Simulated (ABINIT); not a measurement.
# Quasiparticle gap of Li3OBr (Pm-3m) in ABINIT, part 2 of 3

Aim: the G0W0 gap of Li3OBr (Pm-3m) on LDA, step by step.

ABINIT 10.8.3; LDA and many-body steps on it, plane waves. Known limits of the many-body steps: not at the basis limit; no spin-orbit coupling; coarse k mesh.

So far. Step 2 (Ground state): The gap is direct, at (0.500, 0.500, 0.000).

## Step 3: Bands along the symmetry lines

Level of this step: DFT, LDA, plane waves, norm-conserving pseudopotentials (ABINIT).

The cheap functional maps the bands first; the places of the edges decide which points the dearer methods must see.

run.abi reads:

```
acell 3*1.0 Angstrom
rprim 
  3.948643000000 0.000000000000 0.000000000000
  0.000000000000 3.948643000000 0.000000000000
  0.000000000000 0.000000000000 3.948643000000
ntypat 3
znucl 3 35 8
natom 5
typat 1 1 1 2 3
xred 
  0.500000000000 0.000000000000 0.000000000000
  0.000000000000 0.000000000000 0.500000000000
  0.000000000000 0.500000000000 0.000000000000
  0.500000000000 0.500000000000 0.500000000000
  0.000000000000 0.000000000000 0.000000000000
pp_dirpath "pseudos"
pseudos "Li.upf, Br.upf, O.upf"
ecut 36
iscf -2
irdden 1
kptopt 0
nkpt 50
kpt 
  0.00000000 0.00000000 0.00000000
  0.00000000 0.06250000 0.00000000
  0.00000000 0.12500000 0.00000000
  0.00000000 0.18750000 0.00000000
  0.00000000 0.25000000 0.00000000
  0.00000000 0.31250000 0.00000000
  0.00000000 0.37500000 0.00000000
  0.00000000 0.43750000 0.00000000
  0.00000000 0.50000000 0.00000000
  0.06250000 0.50000000 0.00000000
  0.12500000 0.50000000 0.00000000
  0.18750000 0.50000000 0.00000000
  0.25000000 0.50000000 0.00000000
  0.31250000 0.50000000 0.00000000
  0.37500000 0.50000000 0.00000000
  0.43750000 0.50000000 0.00000000
  0.50000000 0.50000000 0.00000000
  0.43750000 0.43750000 0.00000000
  0.37500000 0.37500000 0.00000000
  0.31250000 0.31250000 0.00000000
  0.25000000 0.25000000 0.00000000
  0.18750000 0.18750000 0.00000000
  0.12500000 0.12500000 0.00000000
  0.06250000 0.06250000 0.00000000
  0.00000000 0.00000000 0.00000000
  0.06250000 0.06250000 0.06250000
  0.12500000 0.12500000 0.12500000
  0.18750000 0.18750000 0.18750000
  0.25000000 0.25000000 0.25000000
  0.31250000 0.31250000 0.31250000
  0.37500000 0.37500000 0.37500000
  0.43750000 0.43750000 0.43750000
  0.50000000 0.50000000 0.50000000
  0.43750000 0.50000000 0.43750000
  0.37500000 0.50000000 0.37500000
  0.31250000 0.50000000 0.31250000
  0.25000000 0.50000000 0.25000000
  0.18750000 0.50000000 0.18750000
  0.12500000 0.50000000 0.12500000
  0.06250000 0.50000000 0.06250000
  0.00000000 0.50000000 0.00000000
  0.50000000 0.50000000 0.50000000
  0.50000000 0.50000000 0.43750000
  0.50000000 0.50000000 0.37500000
  0.50000000 0.50000000 0.31250000
  0.50000000 0.50000000 0.25000000
  0.50000000 0.50000000 0.18750000
  0.50000000 0.50000000 0.12500000
  0.50000000 0.50000000 0.06250000
  0.50000000 0.50000000 0.00000000
istwfk *1
nband 18
nbdbuf 2
tolwfr 1e-08
nstep 40
prtwf 0
prtvol 0
indata_prefix "in"
outdata_prefix "out"
tmpdata_prefix "tmp"
```

Command:

```
$ OMP_NUM_THREADS=1 mpirun -n 4 abinit run.abi > log
```

Numbers of over 12 decimals in the logs are rounded to 6 here.

The log of the run:

```text
.Version 10.8.3 of ABINIT. v10.8.2 released Aug 2026.

 Symmetries : space group Pm -3 m (#221); Bravais cP (primitive cubic)
[... echo of the input left out ...]
== DATASET  1 ==================================================================
-   mpi_nproc: 4, omp_nthreads: 1 (-1 if OMP is not activated)

--- !DatasetInfo
iteration_state: {dtset: 1, }
dimensions: {natom: 5, nkpt: 50, mband: 18, nsppol: 1, nspinor: 1, nspden: 1, mpw: 4337, }
cutoff_energies: {ecut:  36.0, pawecutdg:  -1.0, }
electrons: {nelect:   2.20000000E+01, charge:   0.00000000E+00, occopt:   1.00000000E+00, tsmear:   1.00000000E-02, }

 Real(R)+Recip(G) space primitive vectors, cartesian coordinates (Bohr,Bohr^-1):
 R(1)=  7.4618538  0.0000000  0.0000000  G(1)=  0.1340150  0.0000000  0.0000000
 R(2)=  0.0000000  7.4618538  0.0000000  G(2)=  0.0000000  0.1340150  0.0000000
 R(3)=  0.0000000  0.0000000  7.4618538  G(3)=  0.0000000  0.0000000  0.1340150
 Unit cell volume ucvol=  4.1547052E+02 bohr^3
 Angles (23,13,12)=  9.00000000E+01  9.00000000E+01  9.00000000E+01 degrees

 getcut: wavevector=  0.0000  0.0000  0.0000  ngfft=  45  45  45
         ecut(hartree)=     36.000   => boxcut(ratio)=   2.18318

--- Pseudopotential description ------------------------------------------------
- Li Generated using ONCVPSP code by D. R. Hamann
-  3.00000   3.00000  180309                  znucl, zion, pspdat
12 -1012 1 -1 1944                            pspcod,pspxc,lmax,lloc,mmax
     nproj     2     2     0
  pspatm : epsatm=    2.61415252
         --- l  ekb(1:nproj) -->
             0   -4.854561   -1.448487
             1   -2.179236   -0.444438
 pspatm: atomic psp has been read  and splines computed

- Br Generated using ONCVPSP code by D. R. Hamann
- 35.00000   7.00000  180309                  znucl, zion, pspdat
12 -1012 2 -1 1084                            pspcod,pspxc,lmax,lloc,mmax
     nproj     2     2     2
  pspatm : epsatm=   10.24179696
         --- l  ekb(1:nproj) -->
             0    8.567727    0.916355
[...]
pspatm: atomic psp has been read  and splines computed

- O Generated using ONCVPSP code by D. R. Hamann
-  8.00000   6.00000  201201                  znucl, zion, pspdat
12 -1012 2 -1 926                             pspcod,pspxc,lmax,lloc,mmax
     nproj     2     2     1
  pspatm : epsatm=    6.27558587
         --- l  ekb(1:nproj) -->
[...]
2   -1.033686
 pspatm: atomic psp has been read  and splines computed

--------------------------------------------------------------------------------

================================================================================
 prteigrs : about to open file out_EIG
 Non-SCF case, kpt    1 (  0.00000  0.00000  0.00000), residuals and eigenvalues=
  6.46E-09  1.46E-09  5.29E-09  2.39E-09  9.08E-09  1.72E-09  2.63E-09  8.86E-09
[...]
Non-SCF case, kpt   49 (  0.50000  0.50000  0.06250), residuals and eigenvalues=
[...]
Non-SCF case, kpt   50 (  0.50000  0.50000  0.00000), residuals and eigenvalues=
[...]
-8.1644E-02  3.0757E-03  3.0166E-02  6.9058E-02  6.9058E-02  2.2534E-01
  2.8778E-01  3.3088E-01  3.3088E-01  4.6314E-01  4.6314E-01  5.7642E-01

--- !ResultsGS
iteration_state: {dtset: 1, }
comment   : Summary of ground state results
lattice_vectors:
- [  7.4618538,   0.0000000,   0.0000000, ]
- [  0.0000000,   7.4618538,   0.0000000, ]
- [  0.0000000,   0.0000000,   7.4618538, ]
lattice_lengths: [   7.46185,    7.46185,    7.46185, ]
lattice_angles: [ 90.000,  90.000,  90.000, ] # degrees, (23, 13, 12)
lattice_volume:   4.1547052E+02
convergence: {deltae:  0.000E+00, res2:  0.000E+00, residm:  9.992E-09, diffor:  0.000E+00, }
etotal    :  -5.38859351E+01
entropy   :   0.00000000E+00
fermie    :   6.90579911E-02
cartesian_stress_tensor: null
pressure_GPa: null
xred      :
- [  5.0000E-01,   0.0000E+00,   0.0000E+00, Li]
- [  0.0000E+00,   0.0000E+00,   5.0000E-01, Li]
- [  0.0000E+00,   5.0000E-01,   0.0000E+00, Li]
- [  5.0000E-01,   5.0000E-01,   5.0000E-01, Br]
- [  0.0000E+00,   0.0000E+00,   0.0000E+00,  O]
cartesian_forces: null
force_length_stats: {min: null, max: null, mean: null, }

 Integrated electronic density in atomic spheres:
 ------------------------------------------------
 Atom  Sphere_radius  Integrated_density
[...]
================================================================================

 ----iterations are completed or convergence reached----

 Mean square residual over all n,k,spin=   43.459E-10; max=  99.923E-10
 reduced coordinates (array xred) for    5 atoms
[...]
0.500000000000      0.500000000000      0.500000000000
       0.000000000000      0.000000000000      0.000000000000

 cartesian coordinates (angstrom) at end:
    1      1.974322     0.000000     0.000000
    2      0.000000     0.000000     1.974322
    3      0.000000     1.974322     0.000000
    4      1.974322     1.974322     1.974322
    5      0.000000     0.000000     0.000000
 length scales=  1.889726125908  1.889726125908  1.889726125908 bohr
              =  1.000000000000  1.000000000000  1.000000000000 angstroms
 prteigrs : about to open file out_EIG
 Eigenvalues (hartree) for nkpt=  50  k points:
 kpt#   1, nband= 18, wtk=  1.00000, kpt=  0.0000  0.0000  0.0000 (reduced coord)
[...]
kpt#   2, nband= 18, wtk=  1.00000, kpt=  0.0000  0.0625  0.0000 (reduced coord)
[...]
kpt#   3, nband= 18, wtk=  1.00000, kpt=  0.0000  0.1250  0.0000 (reduced coord)
[...]
kpt#  49, nband= 18, wtk=  1.00000, kpt=  0.5000  0.5000  0.0625 (reduced coord)
[...]
0.46190    0.58066
 kpt#  50, nband= 18, wtk=  1.00000, kpt=  0.5000  0.5000  0.0000 (reduced coord)
  -1.49721   -1.49719   -1.49719   -0.46992   -0.46137   -0.08164   -0.08164    0.00308
   0.03017    0.06906    0.06906    0.22534    0.28778    0.33088    0.33088    0.46314
   0.46314    0.57642

== END DATASET(S) ==============================================================
================================================================================

 -outvars: echo values of variables after computation  --------
            nband          18
             nkpt          50
          spgroup         221
 [... the other variables as echoed above ...]

 Calculation completed.
```

Wall time 16 s (4 MPI ranks of Intel Xeon Platinum 8488C (Sapphire Rapids), shared host); peak memory 0.36 GiB; 62 s of CPU time.

Numbers from this step:

```
gap                        : 4.253 eV
k of the valence top       : 0.5, 0.5, 0
k of the conduction bottom : 0.5, 0.5, 0
least direct gap           : 4.253 eV
```

The gap is 4.253 eV, as in the run before at this level.

The electronic bands at the labelled points (eV, zero at the top of the highest filled band):

```
    point  band 8  band 9  band 10  band 11  band 12  band 13  band 14  band 15
        Γ   -2.96   -0.41    -0.41    -0.41     4.46     6.13     6.13    11.42
  halfway   -2.64   -0.89    -0.72    -0.72     5.30     5.86     7.88     9.00
        X   -2.10   -1.27    -1.27    -1.13     5.62     6.04     8.17     8.17
  halfway   -1.95   -1.17    -0.63    -0.39     4.99     6.83     7.63     7.76
        M   -1.80   -1.06     0.00     0.00     4.25     5.95     7.12     7.12
  halfway   -2.37   -1.15    -0.87    -0.24     5.13     7.35     7.82     8.16
        Γ   -2.96   -0.41    -0.41    -0.41     4.46     6.13     6.13    11.42
  halfway   -3.03   -0.75    -0.62    -0.62     6.45     7.23     7.35     7.35
        R   -3.69   -0.92    -0.92    -0.92     8.03     8.03     8.03     9.23
  halfway   -3.01   -1.10    -0.50    -0.26     6.19     6.40     7.43     8.07
        X   -2.10   -1.27    -1.27    -1.13     5.62     6.04     8.17     8.17
jump to R   -3.69   -0.92    -0.92    -0.92     8.03     8.03     8.03     9.23
  halfway   -2.89   -0.99    -0.45    -0.45     6.52     6.68     7.43     7.43
        M   -1.80   -1.06     0.00     0.00     4.25     5.95     7.12     7.12
```

## Step 4: Empty states on the mesh, 2×2×2 mesh, 40 bands

The sums over transitions need many empty states on a uniform mesh; this step solves for them.

run.abi reads:

```
acell 3*1.0 Angstrom
rprim 
  3.948643000000 0.000000000000 0.000000000000
  0.000000000000 3.948643000000 0.000000000000
  0.000000000000 0.000000000000 3.948643000000
ntypat 3
znucl 3 35 8
natom 5
typat 1 1 1 2 3
xred 
  0.500000000000 0.000000000000 0.000000000000
  0.000000000000 0.000000000000 0.500000000000
  0.000000000000 0.500000000000 0.000000000000
  0.500000000000 0.500000000000 0.500000000000
  0.000000000000 0.000000000000 0.000000000000
pp_dirpath "pseudos"
pseudos "Li.upf, Br.upf, O.upf"
ecut 36
ngkpt 2 2 2
nshiftk 1
shiftk 0 0 0
kptopt 1
chksymbreak 0
iscf -2
irdden 1
istwfk *1
nband 40
nbdbuf 4
tolwfr 1e-09
nstep 60
prtvol 0
indata_prefix "in"
outdata_prefix "out"
tmpdata_prefix "tmp"
```

The log of the run:

```text
.Version 10.8.3 of ABINIT. v10.8.2 released Aug 2026.

 Symmetries : space group Pm -3 m (#221); Bravais cP (primitive cubic)
[... echo of the input left out ...]
== DATASET  1 ==================================================================
-   mpi_nproc: 4, omp_nthreads: 1 (-1 if OMP is not activated)

--- !DatasetInfo
iteration_state: {dtset: 1, }
dimensions: {natom: 5, nkpt: 4, mband: 40, nsppol: 1, nspinor: 1, nspden: 1, mpw: 4337, }
cutoff_energies: {ecut:  36.0, pawecutdg:  -1.0, }
electrons: {nelect:   2.20000000E+01, charge:   0.00000000E+00, occopt:   1.00000000E+00, tsmear:   1.00000000E-02, }

 Real(R)+Recip(G) space primitive vectors, cartesian coordinates (Bohr,Bohr^-1):
 R(1)=  7.4618538  0.0000000  0.0000000  G(1)=  0.1340150  0.0000000  0.0000000
 R(2)=  0.0000000  7.4618538  0.0000000  G(2)=  0.0000000  0.1340150  0.0000000
 R(3)=  0.0000000  0.0000000  7.4618538  G(3)=  0.0000000  0.0000000  0.1340150
 Unit cell volume ucvol=  4.1547052E+02 bohr^3
 Angles (23,13,12)=  9.00000000E+01  9.00000000E+01  9.00000000E+01 degrees

 getcut: wavevector=  0.0000  0.0000  0.0000  ngfft=  45  45  45
         ecut(hartree)=     36.000   => boxcut(ratio)=   2.18318

--- Pseudopotential description ------------------------------------------------
- Li Generated using ONCVPSP code by D. R. Hamann
-  3.00000   3.00000  180309                  znucl, zion, pspdat
12 -1012 1 -1 1944                            pspcod,pspxc,lmax,lloc,mmax
     nproj     2     2     0
  pspatm : epsatm=    2.61415252
         --- l  ekb(1:nproj) -->
             0   -4.854561   -1.448487
             1   -2.179236   -0.444438
 pspatm: atomic psp has been read  and splines computed

- Br Generated using ONCVPSP code by D. R. Hamann
- 35.00000   7.00000  180309                  znucl, zion, pspdat
12 -1012 2 -1 1084                            pspcod,pspxc,lmax,lloc,mmax
     nproj     2     2     2
  pspatm : epsatm=   10.24179696
         --- l  ekb(1:nproj) -->
             0    8.567727    0.916355
[...]
pspatm: atomic psp has been read  and splines computed

- O Generated using ONCVPSP code by D. R. Hamann
-  8.00000   6.00000  201201                  znucl, zion, pspdat
12 -1012 2 -1 926                             pspcod,pspxc,lmax,lloc,mmax
     nproj     2     2     1
  pspatm : epsatm=    6.27558587
         --- l  ekb(1:nproj) -->
[...]
2   -1.033686
 pspatm: atomic psp has been read  and splines computed

--------------------------------------------------------------------------------

================================================================================
 prteigrs : about to open file out_EIG
 Non-SCF case, kpt    1 (  0.00000  0.00000  0.00000), residuals and eigenvalues=
  2.82E-10  1.98E-10  6.55E-10  2.98E-10  3.57E-10  7.05E-11  7.23E-11  7.25E-10
  6.49E-11  5.22E-10  8.17E-10  4.68E-10  6.91E-11  1.74E-10  1.14E-10  2.75E-10
  6.31E-10  4.10E-11  1.02E-10  4.19E-10  3.90E-11  4.53E-10  7.32E-10  1.07E-10
[...]
-1.4989E+00 -1.4964E+00 -1.4964E+00 -4.8496E-01 -4.4944E-01 -3.9808E-02
 -3.9808E-02 -3.9808E-02  5.3807E-02  5.3807E-02  5.3807E-02  2.3300E-01
  2.9443E-01  2.9443E-01  4.8856E-01  4.8856E-01  4.8856E-01  4.9867E-01
  4.9867E-01  4.9867E-01  5.0160E-01  5.0160E-01  5.0160E-01  8.0543E-01
  8.0543E-01  8.2348E-01  8.2348E-01  8.2348E-01  8.2771E-01  8.2771E-01
  8.2771E-01  8.7126E-01  9.1580E-01  1.0918E+00  1.0918E+00  1.1830E+00
  1.1830E+00  1.1830E+00  1.3510E+00  1.3528E+00
 prteigrs : prtvol=0 or 1, do not print more k-points.

--- !ResultsGS
iteration_state: {dtset: 1, }
comment   : Summary of ground state results
lattice_vectors:
- [  7.4618538,   0.0000000,   0.0000000, ]
- [  0.0000000,   7.4618538,   0.0000000, ]
- [  0.0000000,   0.0000000,   7.4618538, ]
lattice_lengths: [   7.46185,    7.46185,    7.46185, ]
lattice_angles: [ 90.000,  90.000,  90.000, ] # degrees, (23, 13, 12)
lattice_volume:   4.1547052E+02
convergence: {deltae:  0.000E+00, res2:  0.000E+00, residm:  9.817E-10, diffor:  0.000E+00, }
etotal    :  -5.38859351E+01
entropy   :   0.00000000E+00
fermie    :   6.90579911E-02
cartesian_stress_tensor: null
pressure_GPa: null
xred      :
- [  5.0000E-01,   0.0000E+00,   0.0000E+00, Li]
- [  0.0000E+00,   0.0000E+00,   5.0000E-01, Li]
- [  0.0000E+00,   5.0000E-01,   0.0000E+00, Li]
- [  5.0000E-01,   5.0000E-01,   5.0000E-01, Br]
- [  0.0000E+00,   0.0000E+00,   0.0000E+00,  O]
cartesian_forces: null
force_length_stats: {min: null, max: null, mean: null, }

 Integrated electronic density in atomic spheres:
 ------------------------------------------------
 Atom  Sphere_radius  Integrated_density
[...]
================================================================================

 ----iterations are completed or convergence reached----

 Mean square residual over all n,k,spin=   37.251E-11; max=  98.169E-11
 reduced coordinates (array xred) for    5 atoms
[...]
0.500000000000      0.500000000000      0.500000000000
       0.000000000000      0.000000000000      0.000000000000

 cartesian coordinates (angstrom) at end:
    1      1.974322     0.000000     0.000000
    2      0.000000     0.000000     1.974322
    3      0.000000     1.974322     0.000000
    4      1.974322     1.974322     1.974322
    5      0.000000     0.000000     0.000000
 length scales=  1.889726125908  1.889726125908  1.889726125908 bohr
              =  1.000000000000  1.000000000000  1.000000000000 angstroms
 prteigrs : about to open file out_EIG
 Eigenvalues (hartree) for nkpt=   4  k points:
 kpt#   1, nband= 40, wtk=  0.12500, kpt=  0.0000  0.0000  0.0000 (reduced coord)
[...]
0.80543    0.82348    0.82348    0.82348    0.82771    0.82771    0.82771    0.87126
   0.91580    1.09176    1.09176    1.18301    1.18301    1.18301    1.35099    1.35278
 prteigrs : prtvol=0 or 1, do not print more k-points.

== END DATASET(S) ==============================================================
================================================================================

 -outvars: echo values of variables after computation  --------
            nband          40
             nkpt           4
          spgroup         221
 [... the other variables as echoed above ...]

 Calculation completed.
```

Wall time 4.8 s (4 MPI ranks); peak memory 0.3 GiB; 18 s of CPU time.

This step gave:

```
gap                                                           : 4.253 eV
k of the valence top                                          : 0.5, 0.5, 0
k of the conduction bottom                                    : 0.5, 0.5, 0
least direct gap                                              : 4.253 eV
k points computed                                             : 4
lowest point of the top converged band, above the valence top : 26.25 eV
```

On this mesh the gap is 4.253 eV.

## Step 5: Screening, 2×2×2 mesh, 36 bands, screening to 87.1 eV

The RPA dielectric matrix is built and inverted for each q.

This step: RPA screening on LDA, plane waves, norm-conserving pseudopotentials.

Edit run.abi of step 4 so:

```diff
@@ -23,10 +23,11 @@
 chksymbreak 0
-iscf -2
-irdden 1
 istwfk *1
-nband 40
-nbdbuf 4
-tolwfr 1e-09
-nstep 60
-prtvol 0
+occopt 1
+irdwfk 1
+optdriver 3
+nband 36
+ecuteps 3.2
+inclvkb 2
+awtr 1
+symchi 1
 indata_prefix "in"
```

The log of the run:

```text
.Version 10.8.3 of ABINIT. v10.8.2 released Aug 2026.

 Symmetries : space group Pm -3 m (#221); Bravais cP (primitive cubic)
[... echo of the input left out ...]
== DATASET  1 ==================================================================
-   mpi_nproc: 4, omp_nthreads: 1 (-1 if OMP is not activated)

--- !DatasetInfo
iteration_state: {dtset: 1, }
dimensions: {natom: 5, nkpt: 4, mband: 36, nsppol: 1, nspinor: 1, nspden: 1, mpw: 4337, }
cutoff_energies: {ecut:  36.0, pawecutdg:  -1.0, }
electrons: {nelect:   2.20000000E+01, charge:   0.00000000E+00, occopt:   1.00000000E+00, tsmear:   1.00000000E-02, }

 SCREENING: Calculation of the susceptibility and dielectric matrices

 Based on a program developped by R.W. Godby, V. Olevano, G. Onida, and L. Reining.
 Incorporated in ABINIT by V. Olevano, G.-M. Rignanese, and M. Torrent.
.Using double precision arithmetic ; gwpc =  8

[... cell and pseudopotentials left out ...]
--------------------------------------------------------------------------------

 ==== K-mesh for the wavefunctions ====
 Number of points in the irreducible wedge :     4
[... list of points left out ...]
 Together with 48 symmetry operations and time-reversal symmetry
 yields     8 points in the full Brillouin Zone.

 ==== Q-mesh for the screening function ====
 Number of points in the irreducible wedge :     4
[... list of points left out ...]
 Together with 48 symmetry operations and time-reversal symmetry
 yields     8 points in the full Brillouin Zone.

 setmesh: FFT mesh size selected  =    27x   27x   27
          total number of points  =        19683

 vcoul_init : cutoff-mode = AUXILIARY_FUNCTION
 q-points for optical limit:   1
     1)      0.000010    0.000020    0.000030

- screening: taking advantage of time-reversal symmetry
- Maximum band index for partially occupied states nbvw = 11
- Remaining bands to be divided among processors   nbcw = 25
- Number of bands treated by each node ~6

 Number of electrons calculated from density =   22.0000; Expected =   22.0000
 average of density, n =  0.052952
 r_s =    1.6520
 omega_plasma =   22.1971 [eV]

 calculating chi0 at frequencies [eV] :
  1    0.000000E+00    0.000000E+00
  2    0.000000E+00    2.219713E+01

--------------------------------------------------------------------------------
  q-point number  1        q = ( 0.000000, 0.000000, 0.000000) [r.l.u.]
--------------------------------------------------------------------------------
[... chi0 elements left out ...]
 For q-point:  0.000010 0.000020 0.000030
  dielectric constant =   4.4851
  dielectric constant without local fields =   5.0098

  Average fulfillment of the sum rule on Im[epsilon] for q-point    1 :     35.73  [%]
[... wings left out ...]
  q-point number  2        q = ( 0.500000, 0.000000, 0.000000) [r.l.u.]
--------------------------------------------------------------------------------
[... chi0 elements left out ...]
  Average fulfillment of the sum rule on Im[epsilon] for q-point    2 :     49.11  [%]

 [... 2 further q-points ...]
```

Elapsed: 3.4 s, on 4 MPI ranks; peak memory 0.53 GiB; 13 s of CPU time.

This step gave:

```yaml
eps_infinity_with_local_fields_on_this_mesh_along_the_program_s_q_direction: 4.485
the_same_without_local_fields: 5.010
plasma_frequency: 22.20 eV
plane_waves_in_the_screening_matrix: 123
```

Local fields lower ε∞ by 10 %. On a Γ-centred mesh this coarse the value itself is usually too large, while a short band sum pulls it down.

(Continued in part 3 of 3.)

[Paths, hosts, dates, memory and timing lines, banners, echoed tables and standing remarks are left out of the program output.]

[Logs are printed without paths, hosts, clocks, repeated set-up lines and the standing remarks that a program may print on its own settings, such as how far it seeks lower states.]

[Runs of the session that timed out or met a known fault of the program may be left out.]

[Hosts, paths, dates, database ids (printed as entryN), source tags and the programs' standing remarks are cut or masked in the printed files.]

[G0W0 gaps are taken among the corrected bands and points alone; a level outside them can change the order at an edge.]

[Where the unnamed code stands beside ABINIT at settings called matched, ABINIT's density can come from a denser mesh and the files from another edition; pairs whose starting gaps differed by over 0.03 eV were left out, so agreement reads better than it is.]
